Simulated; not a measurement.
# GaP (F-43m): thermal expansion from first principles, part 2 of 2

How much does GaP expand with temperature?

Experimental results on record:
- volume expansion coefficient 15.9 1e-6/K, heat capacity C_P per formula unit 44.2 J/mol/K and bulk modulus 88.7 GPa near room temperature (given in “High-Throughput Prediction of Finite-Temperature Properties using the Quasi-Harmonic Approximation”, 2016, arXiv:1603.06924)

DFT PBE, scalar-relativistic, plane waves, PAW (the session's first sound run).

So far, gap on the k-mesh (eV): step 2 (probe on a coarse mesh) 1.65; step 3 (relaxation) 1.58; step 4 (relaxing to small residual forces and stress) 1.58.

### Step 5. A new level, relaxed again

The functional, the potentials or the cutoff change, so the crystal is relaxed again at the new setting.

This step: DFT PBE+D3(BJ), scalar-relativistic, plane waves, PAW.

input.yaml

```yaml
crystal:
  lattice:
    - [0.0, 2.7530369335, 2.7530369335]
    - [2.7530369335, 0.0, 2.7530369335]
    - [2.7530369335, 2.7530369335, 0.0]
  atoms:
    - { symbol: Ga, position: [0.0, 0.0, 0.0] }
    - { symbol: P, position: [0.25, 0.25, 0.25] }
kpoints:
  mp_grid: { grid: [8, 8, 8] }
hamiltonian:
  xc: pbe
  dispersion: d3bj
scf:
  occupations: { method: fixed }
output:
  forces: true
  stress: true
  eigenvalues: true
relax:
  adjacent_minimum: "off"
  f_tol: 0.001
  max_steps: 60
  cell: { stress_tol: 0.01 }
```

Command:

```bash
dft run input.yaml --threads 4 --pin off --max-ram 16384MiB --backend cpu --events-out ev --progress --plain --runs-dir out
```

Numbers of over 12 decimals in the logs are rounded to 6 here.

Output:

```text
[...]
Crystal: 2 atoms, lattice volume = 41.732 Å³
Basis set: ecut = 420 eV, 869 PW (Γ), exchange–correlation on 54×54×54 points (8 copies of the dense FFT grid, shifted against one another)
Bands: 13, of which v1, the nominal top of the filled ones, is band 9 counted from 1 (8 counted from 0)
Symmetry: 24 space group operations
[...]
k-points: 29 of 512 (time reversal used)
[...]
SCF iter   1: F=—  HF=-4540.170781 eV  |F-HF|=—  |Δ(HF+E_count)|=         —  Δρ=1.57e-3  dr2=1.43e-3  ethr=1.77e-3  ⟨swp⟩=5.0  Hψ=1992  notcnv=0  defer=50
[...]
SCF iter   6: F=-4540.169893 eV  HF=-4540.169893 eV  |F-HF|=2.39e-8  |Δ(HF+E_count)|=   4.05e-7  Δρ=9.67e-6  dr2=2.39e-8  ethr=5.56e-10  ⟨swp⟩=9.1  Hψ=2420  notcnv=0
SCF 1 converged in 6 iterations: F = -4540.169893 eV  dr2 = 2.39e-8
[...]
relax step   1: F+E_penalty+E_count = -4540.16989325 eV  Δ(F+E_penalty+E_count) = +0.000e0 eV  max|allowed force component| = 2.128e-16 eV/Å  Δτ_max = 0.0000 Å  P = -2.571 GPa  Ω = 41.732 Å³  (6 SCF iters, dr2 threshold 1.00e-7 eV, accepted)
Crystal: 2 atoms, lattice volume = 40.759 Å³
Basis set: ecut = 420 eV, 821 PW (Γ), exchange–correlation on 54×54×54 points (8 copies of the dense FFT grid, shifted against one another)
[...]
SCF iter   5: F=-4540.180397 eV  HF=-4540.180397 eV  |F-HF|=8.36e-8  |Δ(HF+E_count)|=   9.49e-8  Δρ=1.53e-5  dr2=6.31e-8  ethr=1.11e-9  ⟨swp⟩=9.0  Hψ=2391  notcnv=0
SCF 2 converged in 5 iterations: F = -4540.180397 eV  dr2 = 6.31e-8
relax step   2: F+E_penalty+E_count = -4540.18039681 eV  Δ(F+E_penalty+E_count) = -1.050e-2 eV  max|allowed force component| = 6.014e-17 eV/Å  Δτ_max = 0.0000 Å  P = -0.772 GPa  Ω = 40.759 Å³  energy of the carried Pulay correction = +2.370e-4 eV  (5 SCF iters, dr2 threshold 2.00e-7 eV, accepted)
Crystal: 2 atoms, lattice volume = 40.356 Å³
Basis set: ecut = 420 eV, 749 PW (Γ), exchange–correlation on 54×54×54 points (8 copies of the dense FFT grid, shifted against one another)
[...]
SCF iter   5: F=-4540.181421 eV  HF=-4540.181421 eV  |F-HF|=1.76e-8  |Δ(HF+E_count)|=   2.83e-9  Δρ=6.77e-6  dr2=1.21e-8  ethr=6.85e-10  ⟨swp⟩=5.2  Hψ=1651  notcnv=0
SCF 3 converged in 5 iterations: F = -4540.181421 eV  dr2 = 1.21e-8
relax step   3: F+E_penalty+E_count = -4540.18142057 eV  Δ(F+E_penalty+E_count) = -1.024e-3 eV  max|allowed force component| = 3.123e-17 eV/Å  Δτ_max = 0.0000 Å  P = +0.046 GPa  Ω = 40.356 Å³  energy of the carried Pulay correction = +3.369e-4 eV  (5 SCF iters, dr2 threshold 2.00e-7 eV, accepted)
[...]
relax step   4: F+E_penalty+E_count = -4540.18141829 eV  Δ(F+E_penalty+E_count) = +2.276e-6 eV  max|allowed force component| = 4.163e-17 eV/Å  Δτ_max = 0.0000 Å  P = +0.000 GPa  Ω = 40.378 Å³  energy of the carried Pulay correction = +3.314e-4 eV  (3 SCF iters, dr2 threshold 5.40e-9 eV, accepted)
[...]
SCF iter   6: F=-4540.181114 eV  HF=-4540.181114 eV  |F-HF|=0.00e0  |Δ(HF+E_count)|=  3.09e-11  Δρ=4.29e-8  dr2=3.04e-13  ethr=1.00e-12  ⟨swp⟩=8.7  Hψ=2651  notcnv=0
SCF 5 converged in 6 iterations: F = -4540.181114 eV  dr2 = 3.04e-13
relax step   5: F+E_penalty+E_count = -4540.18111393 eV  Δ(F+E_penalty+E_count) = +3.044e-4 eV  max|allowed force component| = 6.014e-17 eV/Å  Δτ_max = 0.0000 Å  P = -0.002 GPa  Ω = 40.378 Å³  stress off target by 1.96e-3 GPa  SCF on the basis re-selected at this cell (its energy is not comparable with the rows above)  (6 SCF iters)
basis re-selected at this cell: Δ(F+E_penalty+E_count) = +3.044e-4 eV, ΔP = -0.002 GPa vs the last step (what re-selecting the basis moved, of the pressure what is left beyond the Pulay correction that the steps carried, after the strain that the cell walked since its last selection, with what the two solves' SCF thresholds leave and, on support functions, any second-order correction that the steps lacked; it is no m [...]
SCF converged after 6 iterations
Free energy (F): -4540.181114 eV
[...]
Internal energy: -4540.181114 eV  (E = F + TS)
E sigma→0 (E₀):  -4540.181114 eV
Fermi energy:    7.118196 eV
[...]
--- Stress (GPa, compression-positive) ---
       -0.001964      -0.000000      -0.000000
       -0.000000      -0.001964       0.000000
       -0.000000       0.000000      -0.001964
  P = ⅓ Tr σ = -0.0020 GPa (-0.020 kbar)
--- Band table (eV; the first three rows and the last of 29) ---
  k-point 0: bands = [... 5 lower, -5.3934, 7.1182, 7.1182, 7.1182, 8.9676, 11.0026, 11.0026, 11.0026]
  k-point 1: bands = [... 5 lower, -5.1901, 5.4901, 6.8875, 6.8875, 9.5839, 11.3528, 11.3528, 11.5909]
  k-point 2: bands = [... 5 lower, -4.6146, 3.2377, 6.4532, 6.4532, 9.2845, 11.8589, 11.8589, 13.4780]
  k-point 28: bands = [... 5 lower, -2.3227, 0.5595, 3.5314, 3.6859, 11.8196, 11.9918, 13.2280, 13.2618]
--- Relaxed structure (4 steps of the walk, 4 accepted, 1 SCFs on fresh bases) ---
[...]
cell:  # Å, volume = 40.3778 Å³
    - [0, 2.722936, 2.722936]
    - [2.722936, 0, 2.722936]
    - [2.722936, 2.722936, 0]
  atoms:
    - { symbol: Ga, position: [0, 0, 0] }
    - { symbol: P, position: [0.25, 0.25, 0.25] }
```

Wall time 3.3 s (4 threads of Arm Neoverse V1, shared host); peak memory 0.33 GiB.

The steps of the relaxation:

| step | energy less that of the first step (eV) | largest force component (eV/Å) | pressure (GPa) | volume (Å³) |
| --- | --- | --- | --- | --- |
| 1 | 0.0000 | 0.0000 | -2.57 | 41.73 |
| 2 | -0.0105 | 0.0000 | -0.77 | 40.76 |
| 3 | -0.0115 | 0.0000 | 0.05 | 40.36 |
| 4 | -0.0115 | 0.0000 | 0.00 | 40.38 |
| 5* | -0.0112 | 0.0000 | 0.00 | 40.38 |

Relaxation steps marked * repeat the geometry before them on a plane-wave basis chosen anew for their cell, so energy and pressure can jump there.

Forces are held to the 24 operations that the run works with; a distortion that breaks them can't arise in this run.

| conventional cell, symmetrised | before | after | change |
| --- | --- | --- | --- |
| a (Å) | 5.506 | 5.446 | -1.1 % |
| b (Å) | 5.506 | 5.446 | -1.1 % |
| c (Å) | 5.506 | 5.446 | -1.1 % |
| volume (Å³/atom) | 20.87 | 20.19 | -3.2 % |

Final coordinates:

```
Ga P
1.0
     0.00000    2.72294    2.72294
     2.72294    0.00000    2.72294
     2.72294    2.72294    0.00000
Ga P
1 1
Direct
  0.00000 0.00000 0.00000
  0.25000 0.25000 0.25000
```

Numbers from this step:

| Quantity | Value |
| --- | --- |
| pressure | -0.001964 GPa |
| gap on the k-mesh | 1.638 eV |
| volume per atom | 20.19 Å³ |

The residual pressure is -0.0020 GPa, small enough for phonons.

For the gap on the k-mesh, step 4 gave 1.58 eV; this run, with PBE D3(BJ), gives 1.64 eV.

### Step 6. The quasi-harmonic study

Thermal expansion follows from how the free energy of the vibrations (and of the electrons in a metal) changes with strain, so the program makes strained cells, their phonons and a fit in one run.

input.yaml, the sections that differ from step 5:

```yaml
crystal:
  lattice:
    - [0.0, 2.7229360735, 2.7229360735]
    - [2.7229360735, 0.0, 2.7229360735]
    - [2.7229360735, 2.7229360735, 0.0]
  atoms:
    - { symbol: Ga, position: [0.0, 0.0, 0.0] }
    - { symbol: P, position: [0.25, 0.25, 0.25] }
output:
  eigenvalues: true
phonons:
  method: dfpt
  qmesh: [4, 4, 4]
  temperatures: { t_max: 800.0, t_step: 50 }
  thermal_expansion: {}
# kpoints, hamiltonian, scf: as in step 5
# relax: removed
```

Output:

```text
Warning: phonons: the dynamical matrix that this run interpolates holds no multipole term above the dipole-dipole one, and a site of this crystal is no centre of inversion, so its interpolated transverse optical and acoustic branches and sound speeds can stay off near Gamma, and the density of states and the thermodynamics with them. What a run solves at a wave vector of phonons.qpoints, Gamma apart, where the deck admits one, is free of this, and under fd what a larger phonons.supercell samples
[...]
Crystal: 2 atoms, lattice volume = 40.378 Å³
Basis set: ecut = 487.2 eV, 965 PW (Γ), exchange–correlation on 60×60×60 points (8 copies of the dense FFT grid, shifted against one another)
Bands: 13, of which v1, the nominal top of the filled ones, is band 9 counted from 1 (8 counted from 0)
Symmetry: 24 space group operations
[...]
k-points: 29 of 512 (time reversal used)
[...]
SCF iter   1: F=—  HF=-4540.183746 eV  |F-HF|=—  |Δ(HF+E_count)|=         —  Δρ=1.64e-3  dr2=1.38e-3  ethr=1.77e-3  ⟨swp⟩=5.1  Hψ=2013  notcnv=0  defer=51
[...]
SCF iter   8: F=-4540.182720 eV  HF=-4540.182720 eV  |F-HF|=1.55e-11  |Δ(HF+E_count)|=  6.68e-10  Δρ=2.94e-7  dr2=1.78e-11  ethr=1.00e-12  ⟨swp⟩=10.1  Hψ=3224  notcnv=0
SCF 1 converged in 8 iterations: F = -4540.182720 eV  dr2 = 1.78e-11
[...]
relax step   1: F+E_penalty+E_count = -4540.18272022 eV  Δ(F+E_penalty+E_count) = +0.000e0 eV  max|allowed force component| = 2.405e-16 eV/Å  Δτ_max = 0.0000 Å  (8 SCF iters, accepted)
SCF converged after 8 iterations
Free energy (F): -4540.182720 eV
[...]
Internal energy: -4540.182720 eV  (E = F + TS)
E sigma→0 (E₀):  -4540.182720 eV
Fermi energy:    7.117440 eV
[...]
--- Stress (GPa, compression-positive) ---
       -0.004416      -0.000000       0.000000
        0.000000      -0.004416       0.000000
        0.000000       0.000000      -0.004416
  P = ⅓ Tr σ = -0.0044 GPa (-0.044 kbar)
--- Band table (eV; the first three rows and the last of 29) ---
  k-point 0: bands = [... 5 lower, -5.3936, 7.1174, 7.1174, 7.1174, 8.9673, 11.0023, 11.0023, 11.0023]
  k-point 1: bands = [... 5 lower, -5.1904, 5.4897, 6.8869, 6.8869, 9.5838, 11.3525, 11.3525, 11.5905]
  k-point 2: bands = [... 5 lower, -4.6148, 3.2374, 6.4527, 6.4527, 9.2844, 11.8586, 11.8586, 13.4777]
  k-point 28: bands = [... 5 lower, -2.3233, 0.5595, 3.5310, 3.6856, 11.8188, 11.9916, 13.2275, 13.2612]
── thermal expansion: 3 new cells, 3 in all ──
thermal expansion: variable-cell relaxation of cell 1
thermal expansion: relaxation of cell 1
thermal expansion: relaxation of cell 2
thermal expansion: relaxation of cell 3
── thermal expansion: 2 new cells, 5 in all ──
thermal expansion: relaxation of cell 4
thermal expansion: lower-state search of cell 4
thermal expansion: phonons of cell 4
thermal expansion: relaxation of cell 5
thermal expansion: phonons of cell 5
── thermal expansion: 5 new cells, 10 in all ──
thermal expansion: relaxation of cell 6
thermal expansion: relaxation of cell 7
thermal expansion: relaxation of cell 8
thermal expansion: relaxation of cell 9
thermal expansion: relaxation of cell 10
thermal expansion: phonons of cell 6
thermal expansion: phonons of cell 7
--- Relaxed structure (1 steps of the walk, 1 accepted, 0 SCFs on fresh bases) ---
  F+E_penalty+E_count = -4540.18272022 eV   max|allowed force component| = 2.405e-16 eV/Å
  atoms:
    - { symbol: Ga, position: [0.0, 0.0, 0.0] }
    - { symbol: P, position: [0.25, 0.25, 0.25] }
--- Thermal expansion: 10 cells in 3 rounds, 0 GPa ---
  no lower state was reached at cell 4
  without vibrations: a 3.85075, b 3.85075, c 3.85075 Å, V 40.3757 Å³, B 83.92 GPa
  at 0 K: a 3.85678, b 3.85678, c 3.85678 Å, V 40.5656 Å³, B 82.62 GPa
  zero-point expansion: a +0.157, b +0.157, c +0.157, V +0.470 %
      T/K        a/Å        b/Å        c/Å       V/Å³ | expansion of a, b, c, V (1e-6/K)   | that of V in the mean from 25 °C | C_P, C_V (J/mol K of the cell) | B_T, B_S (GPa)
     0.00    3.85678    3.85678    3.85678    40.5656 |    0.00    0.00    0.00    0.00 |    7.43 |     0.000     0.000 |    82.62    82.62
   100.00    3.85683    3.85683    3.85683    40.5675 |    1.12    1.12    1.12    3.36 |   10.95 |    22.231    22.228 |    82.38    82.39
   200.00    3.85787    3.85787    3.85787    40.6001 |    3.94    3.94    3.94   11.81 |   13.92 |    37.690    37.634 |    81.62    81.74
   298.15    3.85963    3.85963    3.85963    40.6557 |    5.19    5.19    5.19   15.56 |       - |    43.686    43.544 |    80.70    80.96
   350.00    3.86070    3.86070    3.86070    40.6897 |    5.56    5.56    5.56   16.67 |   16.15 |    45.322    45.131 |    80.20    80.54
   450.00    3.86295    3.86295    3.86295    40.7607 |    6.02    6.02    6.02   18.06 |   17.01 |    47.199    46.913 |    79.21    79.69
   550.00    3.86533    3.86533    3.86533    40.8363 |    6.32    6.32    6.32   18.97 |   17.64 |    48.247    47.866 |    78.21    78.83
   650.00    3.86783    3.86783    3.86783    40.9153 |    6.55    6.55    6.55   19.66 |   18.15 |    48.908    48.430 |    77.20    77.96
   750.00    3.87040    3.87040    3.87040    40.9970 |    6.74    6.74    6.74   20.23 |   18.58 |    49.367    48.790 |    76.19    77.09
   800.00    3.87171    3.87171    3.87171    41.0387 |    6.83    6.83    6.83   20.49 |   18.78 |    49.550    48.922 |    75.69    76.66
  the static fit leaves 0.001 meV an atom of the energies and, of the stresses, 0.000 GPa of each cell's largest along a strain (root mean squares over the cells), whose Pulay part it has at -0.019 GPa
  vibrations' free energy: its fit passes through its cells
  the electrons' free energy at temperature is not in it: every band gap is over 0.83 eV
  free energies summed between the sampled wave vectors
  estimated error of the fitted expansion in any direction: up to 0.039e-6/K, at 800 K, with few degrees of freedom (an estimate, not a bound: it was exceeded on models of known expansion)
  the energies and the vibrations are of d3bj (s6 = 1.0, s8 = 0.7875, a1 = 0.4289, a2_bohr = 4.4407) at the weights and the pressure of the crystal at rest
  by sums over the sampled wave vectors an expansion of the volume parts by up to 0.72e-6/K
  by a static energy of one degree less an expansion of the volume parts by up to 0.01e-6/K
  band gaps on the cells' k-points are 1.578 to 1.650 eV
```

Run time: 8.3 min. Hardware: 4 threads; peak memory 1.2 GiB; 32 min of CPU time.

Numbers from this step:

```yaml
pressure: -0.004416 GPa
volume_expansion_coefficient_at_298_k: 15.56 1e-6/K
c_p_at_298_k: 21.84 J/mol-atom/K
entropy_at_298_k: 26.28 J/mol-atom/K
isothermal_bulk_modulus_at_298_k: 80.7 GPa
grueneisen_parameter_at_298_k: 0.7059
volume_at_298_k: 20.33 Å³/atom
principal_linear_expansion_coefficients_at_298_k: 5.186, 5.186, 5.186 1e-6/K
```

Strained cells of the study; zero-point energy where phonons were solved; the pressures are stresses at a fixed cutoff and can carry an offset from the finite basis. Expansion cells, by row:

| cell | \|a\| (Å) | \|b\| (Å) | \|c\| (Å) | V (Å³/atom) | E - E_lowest (meV/atom) | pressure, compression positive (GPa) | gap (eV) | zero-point energy (meV/atom) |
| --- | --- | --- | --- | --- | --- | --- | --- | --- |
| 1 | 3.851 | 3.851 | 3.851 | 20.19 | 0 | -0.023 | 1.638 | - |
| 2 | 3.882 | 3.882 | 3.882 | 20.68 | 2.974 | -1.923 | 1.61 | - |
| 3 | 3.82 | 3.82 | 3.82 | 19.71 | 3.07 | 2.092 | 1.598 | - |
| 4 | 3.851 | 3.851 | 3.851 | 20.19 | 0.001 | -0.039 | 1.639 | 46.02 |
| 5 | 3.87 | 3.87 | 3.87 | 20.5 | 1.207 | -1.251 | 1.636 | 45.28 |
| 6 | 3.86 | 3.86 | 3.86 | 20.34 | 0.301 | -0.641 | 1.65 | 45.66 |
| 7 | 3.879 | 3.879 | 3.879 | 20.64 | 2.551 | -1.788 | 1.615 | 44.94 |
| 8 | 3.813 | 3.813 | 3.813 | 19.6 | 4.772 | 2.643 | 1.585 | - |
| 9 | 3.832 | 3.832 | 3.832 | 19.89 | 1.16 | 1.258 | 1.614 | - |
| 10 | 3.893 | 3.893 | 3.893 | 20.87 | 5.644 | -2.598 | 1.578 | - |

Quasi-harmonic; a, b, c are the run's own cell vectors. Expansion, by row:

| T (K) | a (Å) | b (Å) | c (Å) | alpha (deg) | beta (deg) | gamma (deg) | cell volume (Å³/cell) | alpha_a (1e-6/K) | alpha_b (1e-6/K) | alpha_c (1e-6/K) | alpha_V (1e-6/K) | C_P (J/mol-atom/K) | C_V (J/mol-atom/K) | S (J/mol-atom/K) | B_T (GPa) | B_S (GPa) | Grueneisen | extrapolation | fit error (1e-6/K) |
| --- | --- | --- | --- | --- | --- | --- | --- | --- | --- | --- | --- | --- | --- | --- | --- | --- | --- | --- | --- |
| 0 | 3.857 | 3.857 | 3.857 | 60 | 60 | 60 | 40.57 | 0 | 0 | 0 | 0 | 0 | 0 | 0 | 82.62 | 82.62 | - | 0 | 0 |
| 50 | 3.857 | 3.857 | 3.857 | 60 | 60 | 60 | 40.57 | -0.13 | -0.13 | -0.13 | -0.38 | 4.918 | 4.918 | 2.26 | 82.58 | 82.58 | -0.078 | 0 | 0 |
| 100 | 3.857 | 3.857 | 3.857 | 60 | 60 | 60 | 40.57 | 1.12 | 1.12 | 1.12 | 3.36 | 11.12 | 11.11 | 7.649 | 82.38 | 82.39 | 0.304 | 0 | 0 |
| 150 | 3.857 | 3.857 | 3.857 | 60 | 60 | 60 | 40.58 | 2.76 | 2.76 | 2.76 | 8.29 | 15.83 | 15.82 | 13.11 | 82.04 | 82.09 | 0.525 | 0 | 0 |
| 200 | 3.858 | 3.858 | 3.858 | 60 | 60 | 60 | 40.6 | 3.94 | 3.94 | 3.94 | 11.81 | 18.84 | 18.82 | 18.11 | 81.62 | 81.74 | 0.626 | 0 | 0.01 |
| 250 | 3.859 | 3.859 | 3.859 | 60 | 60 | 60 | 40.63 | 4.7 | 4.7 | 4.7 | 14.09 | 20.7 | 20.65 | 22.53 | 81.16 | 81.35 | 0.677 | 0 | 0.01 |
| 298.1 | 3.86 | 3.86 | 3.86 | 60 | 60 | 60 | 40.66 | 5.19 | 5.19 | 5.19 | 15.56 | 21.84 | 21.77 | 26.28 | 80.7 | 80.96 | 0.706 | 0 | 0.01 |
| 300 | 3.86 | 3.86 | 3.86 | 60 | 60 | 60 | 40.66 | 5.2 | 5.2 | 5.2 | 15.6 | 21.88 | 21.81 | 26.42 | 80.68 | 80.95 | 0.707 | 0 | 0.01 |
| 350 | 3.861 | 3.861 | 3.861 | 60 | 60 | 60 | 40.69 | 5.56 | 5.56 | 5.56 | 16.67 | 22.66 | 22.57 | 29.85 | 80.2 | 80.54 | 0.726 | 0 | 0.01 |
| 400 | 3.862 | 3.862 | 3.862 | 60 | 60 | 60 | 40.72 | 5.82 | 5.82 | 5.82 | 17.45 | 23.2 | 23.09 | 32.91 | 79.7 | 80.11 | 0.739 | 0 | 0.02 |
| 450 | 3.863 | 3.863 | 3.863 | 60 | 60 | 60 | 40.76 | 6.02 | 6.02 | 6.02 | 18.06 | 23.6 | 23.46 | 35.67 | 79.21 | 79.69 | 0.748 | 0 | 0.01 |
| 500 | 3.864 | 3.864 | 3.864 | 60 | 60 | 60 | 40.8 | 6.18 | 6.18 | 6.18 | 18.55 | 23.89 | 23.73 | 38.17 | 78.71 | 79.26 | 0.756 | 0 | 0.01 |
| 550 | 3.865 | 3.865 | 3.865 | 60 | 60 | 60 | 40.84 | 6.32 | 6.32 | 6.32 | 18.97 | 24.12 | 23.93 | 40.46 | 78.21 | 78.83 | 0.762 | 0 | 0.01 |
| 600 | 3.867 | 3.867 | 3.867 | 60 | 60 | 60 | 40.88 | 6.44 | 6.44 | 6.44 | 19.33 | 24.3 | 24.09 | 42.57 | 77.7 | 78.4 | 0.767 | 0 | 0.01 |
| 650 | 3.868 | 3.868 | 3.868 | 60 | 60 | 60 | 40.92 | 6.55 | 6.55 | 6.55 | 19.66 | 24.45 | 24.21 | 44.52 | 77.2 | 77.96 | 0.772 | 0 | 0.01 |
| 700 | 3.869 | 3.869 | 3.869 | 60 | 60 | 60 | 40.96 | 6.65 | 6.65 | 6.65 | 19.95 | 24.58 | 24.31 | 46.34 | 76.7 | 77.53 | 0.776 | 0 | 0.02 |
| 750 | 3.87 | 3.87 | 3.87 | 60 | 60 | 60 | 41 | 6.74 | 6.74 | 6.74 | 20.23 | 24.68 | 24.39 | 48.04 | 76.19 | 77.09 | 0.78 | 0 | 0.03 |
| 800 | 3.872 | 3.872 | 3.872 | 60 | 60 | 60 | 41.04 | 6.83 | 6.83 | 6.83 | 20.49 | 24.77 | 24.46 | 49.63 | 75.69 | 76.66 | 0.783 | 0 | 0.04 |

Table of expansion coefficient by temperature; values in 1e-6/K:

| temperature (K) | volume | principal 1 |
| --- | --- | --- |
| 0 | 0 | 0 |
| 50 | -0.38 | -0.13 |
| 100 | 3.36 | 1.12 |
| 150 | 8.29 | 2.76 |
| 200 | 11.8 | 3.94 |
| 250 | 14.1 | 4.7 |
| 298 | 15.6 | 5.19 |
| 300 | 15.6 | 5.2 |
| 350 | 16.7 | 5.56 |
| 400 | 17.4 | 5.82 |
| 450 | 18.1 | 6.02 |
| 500 | 18.6 | 6.18 |
| 550 | 19.0 | 6.32 |
| 600 | 19.3 | 6.44 |
| 650 | 19.7 | 6.55 |
| 700 | 19.9 | 6.65 |
| 750 | 20.2 | 6.74 |
| 800 | 20.5 | 6.83 |

At 298 K the volume expansion is 15.6 × 10⁻⁶/K and B_T is 80.7 GPa. The program raised the cutoff to 487.2 eV by itself: with no cutoff typed, the study takes about 1.16 times the default for its relaxations and scales it with the volume for the phonons.

### Step 7. Summary of results

| Quantity | Value |
| --- | --- |
| settings of these figures | PBE+D3(BJ), 487.2 eV, k 8×8×8, q 4×4×4 |
| volume expansion coefficient at 298 K | 15.56 1e-6/K |
| C_P at 298 K | 21.84 J/mol-atom/K |
| entropy at 298 K | 26.28 J/mol-atom/K |
| isothermal bulk modulus at 298 K | 80.7 GPa |
| Grüneisen parameter at 298 K | 0.7059 |
| volume at 298 K | 20.33 Å³/atom |
| principal linear expansion coefficients at 298 K | 5.186, 5.186, 5.186 1e-6/K |

In words: Near room temperature GaP expands by 15.6 × 10⁻⁶/K in volume by PBE+D3(BJ), with C_P = 21.8 J/(mol K) per mole of atoms and B_T = 80.7 GPa. At low temperature the volume shrinks on warming, because modes with negative Grüneisen parameters outweigh the rest; the coefficient turns positive near 60 K. C_P at room temperature is 88 % of the classical 3R an atom, so the stiffest modes are still partly frozen out. A measured volume expansion coefficient near room temperature is 15.9 1e-6/K (arXiv:1603.06924); the calculated 15.6 1e-6/K differs by -2 %. A measured bulk modulus near room temperature is 88.7 GPa (arXiv:1603.06924); the calculated 80.7 GPa differs by -9 %. The table does not say whether its value is isothermal or adiabatic. A measured heat capacity per formula unit near room temperature is 44.2 J/mol/K (arXiv:1603.06924); the calculated 43.7 J/mol/K differs by -1 %. The interpolation has no quadrupole term, so branches near the zone centre are less sure, since this crystal has sites that are not centres of inversion. The dispersion term is taken with its C6 weights frozen at the crystal at rest, in the force constants and, in the expansion study, in the energies too.

[Logs are printed without paths, hosts, clocks, repeated set-up lines and the standing remarks that a program may print on its own settings, such as how far it seeks lower states.]

[Hosts, paths, dates, database ids (printed as entryN), source tags and the programs' standing remarks are cut or masked in the printed files.]

[A step with changed settings may run another functional than the one named; its input shows which.]

[Pressures of single members of a volume series are the stress at the run's cutoff; with an incomplete basis they can lie off −dE/dV of the same runs, and they are not shown converged.]
